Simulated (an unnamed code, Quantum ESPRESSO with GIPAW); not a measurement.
# 31P and 19F NMR of KPF6, calculated, part 2 of 2

Wanted: NMR shieldings and quadrupolar couplings for each site of KPF6.

Quantum ESPRESSO with GIPAW; PBEsol.

So far. Step 2 (The SCF step): It converged in 10 cycles to an estimated accuracy of 4e-11 Ry, on 13 irreducible k-points.

## 3. GIPAW: job nmr (continued)

Level of this step: DFT, PBEsol, plane-wave PAW (pslibrary 1.0.0 recipes), scalar-relativistic, GIPAW shieldings (Quantum ESPRESSO with GIPAW).

The f-sum rule is met to 0.017 of 51.2 (0.03 %). Converged shieldings require that this miss be small, but a small miss does not prove them. gipaw.x warns that with these symmetry operations the susceptibility and the shape term are unreliable; the other terms are not touched.

From the symmetric part of each tensor, with principal values σ11 ≤ σ22 ≤ σ33: σ_iso is their mean, the span is σ33 − σ11 and the skew 3(σ_iso − σ22)/span. (gipaw.x prints an anisotropy in another convention.)

```csv
site,atom no.,atoms in cell,σ_iso (ppm),span (ppm),skew
K,1,1,1247.8,5.7,-1.00
P,2,1,383.5,1.3,1.00
F,3,6,196.7,196.4,0.99
```

The macroscopic shape term is switched off. For a spherical sample the valence susceptibility of this run would add about 7 ppm to every site, a rough estimate, since the susceptibility converges slowly and lacks part of the PAW terms, above all in hexagonal and trigonal cells. Differences within the crystal don't depend on it, but shieldings of different compounds can't be compared to better than a few ppm without it.

An axis of order three or more runs through K and P, so two principal values coincide and the skew is ±1. In this run the largest span is that of F (site symmetry m), with principal values 130.7, 132.1 and 327.1 ppm. On F the most shielded direction lies along its short bond to P: a field along the bond can't mix the bonding orbital with those across it, so the paramagnetic term is smallest there.

How the isotropic values are made up (ppm). The core part is that of the free atom's core; bare is the current of the smooth valence states; the last two are what the PAW spheres add to the diamagnetic and the paramagnetic current:

```csv
site,core,bare,"reconstruction, dia","reconstruction, para"
K,1192.4,127.7,-3.5,-68.8
P,907.9,-36.8,-1.9,-485.6
F,305.8,73.4,43.1,-225.7
```

## 4. Field gradients

39K has a quadrupole moment, which couples to the field gradient and broadens the lines. The gradient is a property of the ground-state density and needs no response; it is taken from a second code that counts the whole PAW charge. C_Q = eQV_zz/h, with Q = 0.0603 barn for 39K.

This step: DFT, PBEsol, plane-wave PAW, default files (PAW set soft_2), scalar-relativistic, field gradients (unnamed code), on the same atoms.

input.yaml

```yaml
crystal:
  lattice:
    - [2.5733843991, 1.4857441756, 4.6700258133]
    - [-2.5733843991, 1.4857441756, 4.6700258133]
    - [0.0, -2.9714883511, 4.6700258133]
  atoms:
    - { symbol: K, position: [0.5, 0.5, 0.5] }
    - { symbol: P, position: [0.0, 0.0, 0.0] }
    - { symbol: F, position: [0.0816809517, 0.6359127938, 0.0816809517] }
    - { symbol: F, position: [0.0816809517, 0.0816809517, 0.6359127938] }
    - { symbol: F, position: [0.6359127938, 0.0816809517, 0.0816809517] }
    - { symbol: F, position: [0.3640872062, 0.9183190483, 0.9183190483] }
    - { symbol: F, position: [0.9183190483, 0.9183190483, 0.3640872062] }
    - { symbol: F, position: [0.9183190483, 0.3640872062, 0.9183190483] }
kpoints:
  mp_grid: { grid: [4, 4, 4] }
scf:
  occupations: { method: fixed }
hamiltonian:
  xc: pbesol
output:
  forces: false
  stress: false
  efg: { quadrupole_moments_barn: { K: 0.0603 } }
```

Launch:

```sh
dft run input.yaml --threads 4 --pin off --max-ram 8192MiB --backend cpu --events-out ev --progress --plain --runs-dir out
```

The log of the run:

```text
[... set-up, SCF cycles and energies left out ...]
--- PAW observables at the nuclei: V_zz in 10²¹ V/m², potentials from the cell's mean, atoms counted from 1 ---
  atom   1  K  V_zz =    +1.018408   η = 0.0000   by run symmetry: allowed   C_q = +1.4849 MHz
  atom   2  P  V_zz =    -0.086247   η = 0.0000   by run symmetry: allowed
  atom   3  F  V_zz =   +18.145072   η = 0.0772   by run symmetry: allowed
  atom   4  F  V_zz =   +18.145072   η = 0.0772   by run symmetry: allowed
  atom   5  F  V_zz =   +18.145072   η = 0.0772   by run symmetry: allowed
  atom   6  F  V_zz =   +18.145072   η = 0.0772   by run symmetry: allowed
  atom   7  F  V_zz =   +18.145072   η = 0.0772   by run symmetry: allowed
  atom   8  F  V_zz =   +18.145072   η = 0.0772   by run symmetry: allowed
[the lines on potentials at the nuclei are left out]
```

Wall time 1 s (4 threads of Arm Neoverse V2, shared host); peak memory 0.41 GiB; 3 s of CPU time.

gipaw.x (job efg) gives them too; on PAW files it lacks the augmentation charge of neighbouring atoms. V_zz in 10²¹ V/m²:

```csv
site,unnamed code,gipaw.x,"η_Q, first","η_Q, second"
K,1.018,0.976,0.00,0.00
P,-0.086,-0.096,0.00,0.00
F,18.145,18.619,0.08,0.07
```

Among gradients over 0.05 the ratio is farthest from one on P, by 11 %; the first column is used below.

Among nuclei of half-integer spin the second-order effect is largest for 39K on K (spin 3/2, C_Q 1.48 MHz): at 9.4 T it moves the centre of gravity of the MAS line by -158 ppm from δ_iso, and by a quarter of that at twice the field, by δ_Q = −(3/40)(C_Q/ν0)²(1 + η²/3)[I(I+1) − 3/4]/[I²(2I−1)²] × 10⁶ ppm with ν0 = 18.7 MHz.

## 5. NMR parameters by site

Covalently bonded atoms count as neighbours within 1.18 times the sum of their radii. Otherwise a cation's neighbours lie within 1.2 times its shortest bond (1.3 for large cations, each anion's radius taken off where they differ), and an anion's are the cations that count it.

```csv
site,atom no.,atoms in cell,surroundings,bonds (Å),σ_iso (ppm),C_Q (MHz),η_Q
K,1,1,KF12,2.933,1247.8,1.48,0.00
P,2,1,PF6,1.623,383.5,-,-
F,3,6,bound to PK2,1.62 to 2.93,196.7,-,-
```

Simulated spectrum: 19F MAS at 25 kHz, 9.4 T (376.7 MHz), lines broadened by 2 ppm; the axis counts ppm from the isotropic position of F, as −Δσ; rigid lattice, with dipolar and J couplings left out. Its lines over 1.5 % of the strongest:

```csv
offset (ppm),area
132.7,0.03
66.4,0.40
0.0,1.00
-66.4,0.22
-132.7,0.11
```

Spinning sidebands lie 66.4 ppm apart.

Simulated spectrum: 39K fast MAS, 14.1 T (28.0 MHz), central transition to second order, lines broadened by 3 ppm; the axis counts ppm from the isotropic position of K, as −Δσ; rigid lattice, with dipolar and J couplings and satellite transitions left out.

offset (ppm), intensity and a bar:
```
     -7.0       0.00 
    -12.8       0.00 
    -18.6       0.01 
    -24.3       0.60 ##################
    -26.1       1.00 ##############################
    -29.7       0.58 #################
    -35.4       0.39 ############
    -41.2       0.32 ##########
    -46.5       0.29 #########
    -52.3       0.26 ########
    -58.1       0.25 #######
    -63.4       0.24 #######
    -69.2       0.24 #######
    -75.0       0.24 #######
    -80.7       0.24 #######
    -86.1       0.25 ########
    -91.9       0.27 ########
    -97.6       0.31 #########
   -103.0       0.39 ############
   -108.3       0.75 #######################
   -108.7       0.75 ######################
   -114.5       0.06 ##
   -119.8       0.05 #
   -125.6       0.04 #
   -131.4       0.04 #
   -137.2       0.04 #
   -142.5       0.04 #
   -148.3       0.04 #
   -154.0       0.03 #
   -159.4       0.03 #
   -165.1       0.03 #
   -170.9       0.03 #
   -176.2       0.01 
   -182.0       0.00 
   -187.8       0.00 
   -193.1       0.00
```

Most prominent maxima (ppm: height): -26.1: 1.00, -108.3: 0.75.

## 6. Results

* 31P shielding without shape term: 383.5 ppm
* 19F shielding without shape term: 196.7 ppm
* 39K shielding without shape term: 1247.8 ppm
* 39K size of C_Q: 1.48 MHz

31P has one site (PF6), with isotropic shielding 383.5 ppm (shape term left out). A shift needs a reference, δ = σ_ref − σ, fixed on measured compounds; for 31P of this kind at this level too few were at hand, or they scattered too widely about a line, so none is given. No sound run at another cutoff or mesh is at hand, so convergence rests on the f-sum rule and on experience with these files. Groups such as PF6 often reorient fast at room temperature, which averages anisotropies and couplings that this rigid-lattice calculation keeps whole. This build of gipaw.x prints that it is not audited and that its numbers are no references by themselves. It also reports spline_ps as false although the input sets it; why was not traced.

[Banner, clock, file and message-heading lines were taken out of the pw.x and gipaw.x logs.]

[Logs are printed without paths, hosts, clocks, repeated set-up lines and the standing remarks that a program may print on its own settings, such as how far it seeks lower states.]

[Hosts, paths, dates, database ids (printed as entryN), source tags and the programs' standing remarks are cut or masked in the printed files.]

[Where no reference line passes its bar on scatter, no shift is given, so a measured shift of this compound may stand uncompared.]

[This study's Quantum ESPRESSO runs used a patched development version (8.0dev).]
